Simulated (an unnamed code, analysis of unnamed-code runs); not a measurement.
# V_Ta in LiTaF6 (R-3), charge −1, part 2 of 2

One charge state (−1) of a vacancy in LiTaF6 (R-3), run in a cell of 64 host atoms with 1 Ta taken out.

unnamed code; plane-wave PAW DFT, PBEsol; relaxation and single points of a defect supercell at fixed charge in a uniform background.

So far: Starting point; Geometry, PBEsol.

### Step 2. Geometry, PBEsol (continued)

Level of this step: plane-wave PAW DFT, PBEsol; relaxation of all atoms of a defect supercell at fixed charge in a uniform background (unnamed code).

Relaxation path (22 of 43):

| step | energy less that of the first step (eV) | largest force component (eV/Å) |
| --- | --- | --- |
| 1 | 0.0000 | 2.7988 |
| 3 | -1.6864 | 0.9048 |
| 5 | -2.3153 | 0.4047 |
| 7 | -2.7009 | 0.2939 |
| 9 | -3.0054 | 0.3100 |
| 11 | -3.3455 | 0.6262 |
| 13 | -3.9076 | 0.2401 |
| 15 | -3.9570 | 0.2090 |
| 17 | -4.0166 | 0.2548 |
| 19 | -4.0789 | 0.0637 |
| 21 | -4.1315 | 0.1412 |
| 23 | -4.1694 | 0.2987 |
| 25 | -4.2141 | 0.1144 |
| 27 | -4.3135 | 0.1591 |
| 29 | -4.4459 | 0.1126 |
| 31 | -4.5672 | 0.2366 |
| 33 | -4.6852 | 0.2606 |
| 35 | -4.7558 | 0.2128 |
| 37 | -4.7692 | 0.1074 |
| 39 | -4.7812 | 0.0281 |
| 41 | -4.7830 | 0.0139 |
| 43 | -4.7835 | 0.0062 |

Relaxation step 37 was tried and not accepted.

The atoms that moved most (Å, from the sites as typed, ahead of the random displacement, the mean shift of all atoms taken out):

| atom | dx | dy | dz | length |
| --- | --- | --- | --- | --- |
| Li33 | -2.420 | -0.955 | 1.526 | 3.016 |
| F36 | -0.755 | 1.094 | 1.730 | 2.182 |
| F31 | -0.083 | 0.041 | -1.984 | 1.986 |
| F56 | 0.938 | -1.370 | 0.021 | 1.661 |
| F46 | -0.206 | -0.628 | 0.331 | 0.739 |
| F13 | 0.311 | 0.421 | -0.452 | 0.692 |
| F38 | -0.502 | -0.303 | 0.342 | 0.679 |
| F44 | 0.260 | -0.245 | 0.380 | 0.522 |

The largest force component ends at 0.0062 eV/Å, within the tolerance of 0.01 eV/Å. The energy fell by 4.78 eV, counted from the randomly displaced start.

Neighbours of the ideal centre at the end:

| atom | distance (Å) |
| --- | --- |
| Li33 | 1.057 |
| F56 | 1.457 |
| F31 | 1.829 |
| F13 | 1.953 |
| F36 | 2.087 |
| F19 | 2.188 |
| F46 | 2.302 |
| Li49 | 3.746 |
| Li9 | 3.797 |

Among the atoms that came to bonding distance: F36–F56 1.82 Å (from 2.70); F46–F56 1.61 Å (from 2.70); F13–F31 1.92 Å (from 2.70).

### Step 3. Single point

This run also reports how far each state near the gap is spread, and the spin density at the nuclei.

qm1_M2.point/input.yaml

```yaml
crystal:
  checkpoint: "../qm1_M2.relax_smeared.run"
  host: checkpoint
total_charge: -1
basis:
  ecutwfc: 420
  xc_grid: 2
hamiltonian:
  xc: pbesol
kpoints:
  mp_grid: { grid: [1, 1, 1] }
magnetization:
  spin_polarized: true
  initial_magnetization: 2
  spin_locking: { lock_magnetization: hard }
scf:
  occupations: { method: fermi_dirac, width: 0.01 }
  max_iter: 80
output:
  forces: true
  eigenvalues: true
  charged_corrections:
    epsilon: 2.05
    static_epsilon: 6.02
    defect_position: [0.5, 0.5, 0.5]
  eigenstates: { localisation: true }
  populations: true
  efg: {}
  band_densities: [{ bands: [v1, v1] }, { bands: [c1, c1] }]
  write_density: true
  write_potential: true
  volumetric_format: npy
checkpoint:
  read: "../qm1_M2.relax_smeared.run"
  write: "../qm1_M2.point.run"
  compress: false
  write_wavefunctions: false
  write_every: 100000
```

Run with:

```bash
$ dft run input.yaml --threads 4 --pin off --max-ram 7536MiB --backend cpu --events-out ev --progress --plain --runs-dir out
```

Numbers of over 12 decimals in the logs are rounded to 6 here.

What it wrote:

```text
[...]
crystal.checkpoint: the structure is that of <dir>, a `relax` run, at its step 43: its result, under pbesol at a charge of -1 e; 63 atoms read, 0 with a starting moment; crystal.structure_sha256 for this input is
Ta: output.efg is read without spin–orbit coupling, which moves field gradients at and beside such atoms by some per cent and up to a factor of two; PAW files take it under magnetization.noncollinear and magnetization.spin_orbit
[...]
Crystal: 63 atoms, lattice volume = 974.976 Å³
Basis set: ecut = 420 eV, 19063 PW (Γ), exchange–correlation on 150×150×150 points (8 copies of the dense FFT grid, shifted against one another)
Bands: 290, of which v1, the nominal top of the filled ones, is band 226 counted from 1 (225 counted from 0)
Symmetry: 1 space group operations
[...]
k-points: 1
[...]
Stability of the state it starts from, as read at its close in the collinear treatment: not read negative (Ritz values of 1 − χ₀K, real part plus size of imaginary part, from 0.99 to 1.2, by its mixing steps under no symmetry); [...]
Starting moments: Σ|m| = 2 μB on 63 of 63 sites; this step starts from the density that it was given
[...]
SCF iter   1: F=—  HF=-108742.340549 eV  |F-HF|=—  |Δ(HF+E_count)|=         —  Δρ=1.18e-6 (↑1.16e-6 ↓1.18e-6)  dr2=3.51e-8  dr2_m=1.24e-10  M=2.000 μB ∫|m|=2.120 μB  β_m=0.30  ethr=2.46e-11  ⟨swp⟩=3.0  Hψ=1430  notcnv=0
[...]
SCF iter   2: F=-108742.340549 eV  HF=-108742.340549 eV  |F-HF|=2.97e-9  |Δ(HF+E_count)|=   4.34e-9  Δρ=3.89e-7 (↑3.27e-7 ↓3.89e-7)  dr2=4.75e-9  dr2_m=1.50e-10  M=2.000 μB ∫|m|=2.120 μB  ethr=7.78e-12  ⟨swp⟩=8.0  Hψ=2790  notcnv=0
SCF 1 converged in 2 iterations: F = -108742.340549 eV  dr2 = 4.75e-9
[...]
SCF converged after 2 iterations
[...]
Magnetization: 2.0000 μB (227.0000 up, 225.0000 down)
Absolute magnetization: 2.1215 μB (∫|ρ↑−ρ↓|, with the PAW one-centre terms)
[...]
Per-site moments (μB) at R_I (Å): [(6.519740069353362e-7, 0.835949), (3.018024488938037e-7, 0.766640), (-9.841525134508431e-6, 0.788104), [... 60 left out ...]
Free energy (F): -108742.340549 eV
[...]
Internal energy: -108742.340549 eV  (E = F + TS)
E sigma→0 (E₀):  -108742.340549 eV
Fermi energy:    0.161871 (↑ 0.849695, ↓ 0.160631) eV
[...]
--- Forces (eV/Å), atoms counted from 1 ---
  atom   1  Li    -0.00059369    -0.00042436    -0.00019866
  atom   2  Ta     0.00616707    -0.00132800    -0.00184946
  [... 6 atoms left out ...]
  atom   9  Li    -0.00130070    -0.00175257    -0.00097508
  [... 3 atoms left out ...]
  atom  13  F     -0.00106483     0.00233455     0.00118349
  [... 5 atoms left out ...]
  atom  19  F      0.00093386     0.00111268     0.00314981
  [... 11 atoms left out ...]
  atom  31  F      0.00045269    -0.00292137    -0.00023808
  [... 1 atom left out ...]
  atom  33  Li     0.00256846    -0.00131810     0.00486532
  [... 2 atoms left out ...]
  atom  36  F      0.00239535    -0.00451256    -0.00185498
  [... 1 atom left out ...]
  atom  38  F      0.00066204     0.00047145    -0.00097943
  [... 7 atoms left out ...]
  atom  46  F      0.00132499    -0.00187802     0.00072595
  [... 2 atoms left out ...]
  atom  49  Li    -0.00042395     0.00068639     0.00097240
  [... 6 atoms left out ...]
  atom  56  F     -0.00332244     0.00453656    -0.00417607
  [... 7 atoms left out ...]
  max |Σ_I F_I| component: 1.33e-5 eV/Å
--- PAW observables at the nuclei: V_zz in 10²¹ V/m², potentials from the cell's mean, atoms counted from 1 ---
  [... 16 lines on atoms farther from the defect left out ...]
  atom   9  Li V_zz =    -0.035141   η = 0.1976   by run symmetry: allowed
            electrostatic potential = -164.931915 V   contact ρ = 92.825046 e/Å³   contact ρ_s (e/Å³): all electrons -0.004752, valence -0.004725
  [... 6 lines on atoms farther from the defect left out ...]
  atom  13  F  V_zz =   +26.314927   η = 0.2589   by run symmetry: allowed
[...]
atom  19  F  V_zz =   +25.758547   η = 0.2085   by run symmetry: allowed
[...]
atom  31  F  V_zz =   -24.181349   η = 0.0383   by run symmetry: allowed
[...]
atom  33  Li V_zz =    +0.216383   η = 0.6727   by run symmetry: allowed
[...]
atom  36  F  V_zz =   +20.627428   η = 0.2599   by run symmetry: allowed
[...]
atom  38  F  V_zz =    +3.410383   η = 0.0537   by run symmetry: allowed
[...]
atom  46  F  V_zz =   +38.424933   η = 0.0788   by run symmetry: allowed
[...]
atom  49  Li V_zz =    -0.073086   η = 0.2114   by run symmetry: allowed
[...]
atom  56  F  V_zz =   +54.040884   η = 0.0475   by run symmetry: allowed
[...]
--- Charged-cell corrections in eV (Makov–Payne, q = -1.000 e, ε = 2.050 of the electrons, 6.020 with the ions) ---
[...]
E_corr1          = +1.023001  (monopole, q²α_M/2εL)
  F Makov-Payne    = n/a  (the rows are of the electrons' constant alone; dft place-levels tells what screens the charge)
[...]
--- Band table (eV) ---
[...]
--- Löwdin populations: 63 sites ---
  site symbol       q [e]    m [muB]
     0     Li      2.2420    -0.0000
     1     Ta     10.9384    -0.0000
  [... 6 atoms left out ...]
     8     Li      2.2381    -0.0010
  [... 3 atoms left out ...]
    12      F      7.3462     0.5629
  [... 5 atoms left out ...]
    18      F      7.3616     0.5426
  [... 11 atoms left out ...]
    30      F      7.0769     0.8872
  [... 1 atom left out ...]
    32     Li      2.1865    -0.0034
  [... 2 atoms left out ...]
    35      F      7.4613     0.0028
  [... 1 atom left out ...]
    37      F      7.3945     0.0006
  [... 7 atoms left out ...]
    45      F      7.2391    -0.0002
  [... 2 atoms left out ...]
    48     Li      2.2352    -0.0001
  [... 6 atoms left out ...]
    55      F      7.0847    -0.0001
  [... 7 atoms left out ...]
  spilling = 0.003659 (of n_electrons = 452.000000)
--- Band densities, each state counted as filled ---
  window                                       electrons  max residual (eV)  cut levels
  bands: [v1, v1]                    1.000000 + 1.000000             3.5e-5           0
  bands: [c1, c1]                    1.000000 + 1.000000             3.1e-5           0
```

Run time: 17 s. Hardware: 4 threads of Arm Neoverse V2, shared host; peak memory 1.8 GiB; 62 s of CPU time.

States next to the filling edge at the first k-point, on the run's own zero (eigenstates.tsv). The participation number counts the atoms that a state is spread over, of 63; bands count from 0.

| spin | band | energy (eV) | occupation | participation | largest share on | share |
| --- | --- | --- | --- | --- | --- | --- |
| down | 219 | -1.251 | 1.00 | 4.3 | F46 | 0.37 |
| down | 220 | -1.094 | 1.00 | 2.5 | F36 | 0.57 |
| down | 221 | -0.949 | 1.00 | 3.1 | F19 | 0.47 |
| down | 222 | -0.812 | 1.00 | 3.8 | F13 | 0.41 |
| down | 223 | -0.632 | 1.00 | 4.5 | F46 | 0.37 |
| down | 224 | -0.406 | 1.00 | 2.8 | F36 | 0.52 |
| down | 225 | 0.727 | 0.00 | 3.0 | F31 | 0.44 |
| down | 226 | 1.000 | 0.00 | 2.9 | F31 | 0.44 |
| down | 227 | 2.118 | 0.00 | 2.9 | F56 | 0.42 |
| down | 228 | 4.782 | 0.00 | 7.6 | Ta26 | 0.26 |
| down | 229 | 4.803 | 0.00 | 6.7 | Ta26 | 0.28 |
| up | 221 | -1.302 | 1.00 | 4.3 | F31 | 0.34 |
| up | 222 | -1.200 | 1.00 | 4.1 | F46 | 0.41 |
| up | 223 | -1.110 | 1.00 | 4.2 | F36 | 0.42 |
| up | 224 | -1.048 | 1.00 | 5.2 | F31 | 0.27 |
| up | 225 | -0.667 | 1.00 | 3.3 | F46 | 0.43 |
| up | 226 | -0.418 | 1.00 | 2.8 | F36 | 0.52 |
| up | 227 | 2.118 | 0.00 | 2.9 | F56 | 0.42 |
| up | 228 | 4.782 | 0.00 | 7.6 | Ta26 | 0.25 |
| up | 229 | 4.803 | 0.00 | 6.7 | Ta26 | 0.28 |
| up | 230 | 4.829 | 0.00 | 5.1 | Ta34 | 0.32 |
| up | 231 | 4.833 | 0.00 | 5.2 | Ta34 | 0.32 |

Under PBEsol at the zone centre alone, the highest filled state is spin down, spread over 3 of 63 atoms, and the lowest empty one, 1.13 eV above it, is spin down, spread over 3 of 63 atoms.

Löwdin populations of the atoms near the centre, and their excess over far atoms of the same element, which can also hold differences between inequivalent host sites (the log counts sites from 0):

| atom | distance from the centre (Å) | electrons | excess |
| --- | --- | --- | --- |
| Li33 | 1.06 | 2.186 | -0.056 |
| F56 | 1.46 | 7.085 | -0.355 |
| F31 | 1.83 | 7.077 | -0.363 |
| F13 | 1.95 | 7.346 | -0.093 |
| F36 | 2.09 | 7.461 | 0.022 |
| F19 | 2.19 | 7.362 | -0.078 |
| F46 | 2.30 | 7.239 | -0.200 |
| Li49 | 3.75 | 2.235 | -0.007 |

The largest moments in the atoms' spheres: F31 0.84, F13 0.52, F19 0.49, F15 0.01, F23 0.00, F21 0.00 μB.

Contact couplings A = (2/3) μ0 ge μB gN μN ρs / (2S h), for each element's most abundant magnetic isotope:

| atom | isotope | distance from the centre (Å) | contact spin density (e/Å³) | A (MHz) |
| --- | --- | --- | --- | --- |
| F31 | 19F | 1.83 | 1.12 | 348.1 |
| F19 | 19F | 2.19 | 0.561 | 174.9 |
| F13 | 19F | 1.95 | 0.542 | 168.9 |
| F15 | 19F | 4.65 | 0.0193 | 6.0 |
| F21 | 19F | 4.61 | 0.0181 | 5.6 |
| F23 | 19F | 4.78 | 0.0105 | 3.3 |
| Li33 | 7Li | 1.06 | -0.0162 | -2.1 |
| F24 | 19F | 4.49 | -0.00586 | -1.8 |
| F14 | 19F | 4.46 | -0.00534 | -1.7 |
| F32 | 19F | 4.09 | 0.00359 | 1.1 |

Spin density in the ac plane at fractional y = 0.500, through the centre, with atoms of Ta and Li and F within 0.45 Å of it.

Values in e/Å³, 13 rows by 16 columns, each cell a mean:
```
0.00 0.00 0.00 0.00 0.00 0.00 0.00 0.00 0.00 0.00 0.00 0.00 0.00 0.00 0.00 0.00
0.00 0.00 0.00 0.00 0.00 0.00 0.00 0.00 0.00 0.00 0.00 0.00 0.00 0.00 0.00 0.00
0.00 0.00 0.00 0.00 0.00 0.00 0.00 0.00 0.00 0.00 0.00 0.00 0.00 0.00 0.00 0.00
0.00 0.00 0.00 0.00 0.00 0.00 0.00 0.00 0.00 0.00 0.00 0.00 0.00 0.00 0.00 0.00
0.00 0.00 0.00 0.01 0.07 0.03 0.00 0.00 0.00 0.00 0.00 0.00 0.00 0.00 0.00 0.00
0.00 0.00 0.00 0.00 0.13 0.35 0.01 0.00 0.00 0.00 0.00 0.00 0.00 0.00 0.00 0.00
0.00 0.00 0.00 0.00 0.00 0.06 0.01 0.00 0.00 0.00 0.00 0.00 0.00 0.00 0.00 0.00
0.00 0.00 0.00 0.00 0.00 0.00 0.00 0.00 0.00 0.00 0.00 0.00 0.00 0.00 0.00 0.00
0.00 0.00 0.00 0.00 0.00 0.00 0.00 0.00 0.00 0.00 0.00 0.00 0.00 0.00 0.00 0.00
0.00 0.00 0.00 0.00 0.00 0.00 0.00 0.00 0.00 0.00 0.00 0.00 0.00 0.00 0.00 0.00
0.00 0.00 0.00 0.00 0.00 0.00 0.00 0.00 0.00 0.00 0.00 0.00 0.00 0.00 0.00 0.00
0.00 0.00 0.00 0.00 0.00 0.00 0.00 0.00 0.00 0.00 0.00 0.00 0.00 0.00 0.00 0.00
0.00 0.00 0.00 0.00 0.00 0.00 0.00 0.00 0.00 0.00 0.00 0.00 0.00 0.00 0.00 0.00
```
Columns run along a (11.1 Å), rows up along c (11.1 Å). Atoms in or near the plane, at fractional coordinates: Ta at (0.02, 0.98), Ta at (0.00, 0.50), Li at (0.54, 0.40), Ta at (0.50, 0.01), F at (0.63, 0.52).

Electrostatic potential energy in the ac plane at fractional y = 0.500, through the centre, with atoms of Ta and Li and F within 0.45 Å of it. With pseudopotentials it is smooth inside the atoms' cores, unlike the true potential.

Values in eV, 13 rows by 16 columns, each cell a mean:
```
-48 -38  -3   7   8   8   2 -19 -40 -24   1   7   8   8   2 -23
-10 -14  -1   6   8   8   7   5  -1  -2   4   7   8   8   7   3
  7   5   6   7   8   8   8   8   8   7   7   8   8   8   8   8
  8   8   8   8   8   8   9   9   9   8   8   8   8   7   7   7
  5   7   8   8   5   6   8   8   8   8   8   8   7   6   2   1
-19   1   7   8  -5 -20   6   8   6 -12  -2   8   7   4 -13 -33
-49 -21   4   8   8   3   5   3   3 -14 -31   4   8   6  -8 -43
-28 -18   1   7   8   8   7  -3 -21  -4   1   5   8   8   4  -8
  4   2   5   7   8   8   8   6  -5  -5   3  -3   8   8   8   6
  8   7   7   8   8   8   8   8   7   6   7   8   8   8   8   8
  7   8   8   8   8   6   4   5   5   7   8   8   8   8   7   7
 -1   6   8   8   7   4  -8 -20  -8   3   8   8   8   6   1  -6
-40 -13   5   8   8   5 -13 -47 -45 -14   5   8   8   6  -5 -37
```
Columns run along a (11.1 Å; values clipped at the 3rd and 97th percentile), rows up along c (11.1 Å). Atoms in or near the plane, at fractional coordinates: Ta at (0.02, 0.98), Ta at (0.00, 0.50), Li at (0.54, 0.40), Ta at (0.50, 0.01), F at (0.63, 0.52).

Valence density in the ac plane at fractional y = 0.500, through the centre, with atoms of Ta and Li and F within 0.45 Å of it. It is the smooth field of the valence electrons, not physical close to the nuclei.

Ten steps, logarithmic in the rise over the least value, from '0' (0.0 e/Å³) to '9' (8.0 e/Å³), each cell a mean:
```
8886311000012468886321000001258
7886322100012345665322100001235
4554332210002333232221100000122
1222222110000122111111000000011
0112111100000001000000000000000
0001100000000000000000000000000
0000000000000000000000000011100
0000000111000001110000000012221
1110001233210000121100000112332
3221001356642000234310001122454
7532100146763101258852000123578
8852100024553200258985200012588
8874210001222112125775310012368
7764221000011126752344210012335
3443221000001125874345420001222
1222111000000111353246642000111
0111100000000000000124542100000
0000000000000000000001221000000
0000000000000012210000000000000
0000000000111123432100000000110
1110000001112233554200001111121
3221100001223566544310001222233
7532100001124788753210000123467
8863210000113688875210000012468
```
Columns run along a (11.1 Å), rows up along c (11.1 Å). Atoms in or near the plane, at fractional coordinates: Ta at (0.02, 0.98), Ta at (0.00, 0.50), Li at (0.54, 0.40), Ta at (0.50, 0.01), F at (0.63, 0.52).

### Step 4. Results

```json
{
 "charge": "−1",
 "total moment": "2.00 μB, locked in the input",
 "energy gained in the first finished relaxation of this state as set up": "4.78 eV, from the randomly displaced start",
 "largest displacement from the ideal sites": "3.02 Å",
 "atoms nearest to the centre": "Li 1.06, F 1.46, F 1.83, F 1.95, F 2.09, F 2.19 Å",
 "highest filled state at the first k-point": "spin down, spread over 3 of 63 atoms",
 "lowest empty state at the first k-point": "1.13 eV above it, spin down, spread over 3 of 63 atoms",
 "largest moment in an atom's sphere": "0.84 μB on F31",
 "largest contact hyperfine coupling": "348 MHz (19F, F31)"
}
```

At charge −1 the cell relaxes by 4.78 eV from its start (a figure that depends in part on that start) in its first finished relaxation; after the last one (PBEsol) atoms stand up to 3.02 Å from the ideal sites; at the first k-point the highest filled state is spread over 3 of 63 atoms and the lowest empty one lies 1.13 eV above it. The energy fell by 4.783 eV from the randomly displaced start; against the sites as typed, Li33 ends farthest off, by 3.02 Å, once the mean shift is taken out. Atoms in the farther half of the cell moved by 0.11 Å (median): the host may distort by itself, the coarse k-points may move its atoms, or the cell is too small for the defect's strain, so these moves and energies may not be those of an isolated defect. Limits: sampling at the zone centre alone can move energies of charged and open-shell states by tenths of an eV or more in cells of this size; PBEsol makes the gap too small and tends to spread out bound carriers; spin–orbit coupling, which can matter with heavy atoms, is left out.

[Logs are printed without paths, hosts, clocks, repeated set-up lines and the standing remarks that a program may print on its own settings, such as how far it seeks lower states.]

[Hosts, paths, dates, database ids (printed as entryN), source tags and the programs' standing remarks are cut or masked in the printed files.]

[A defect's name tells the site on which it was built; relaxed atoms can leave that site.]

[For some hosts the program warned that the k-mesh of the response run may be too coarse for force constants and the static dielectric constant; such warnings are not shown here.]
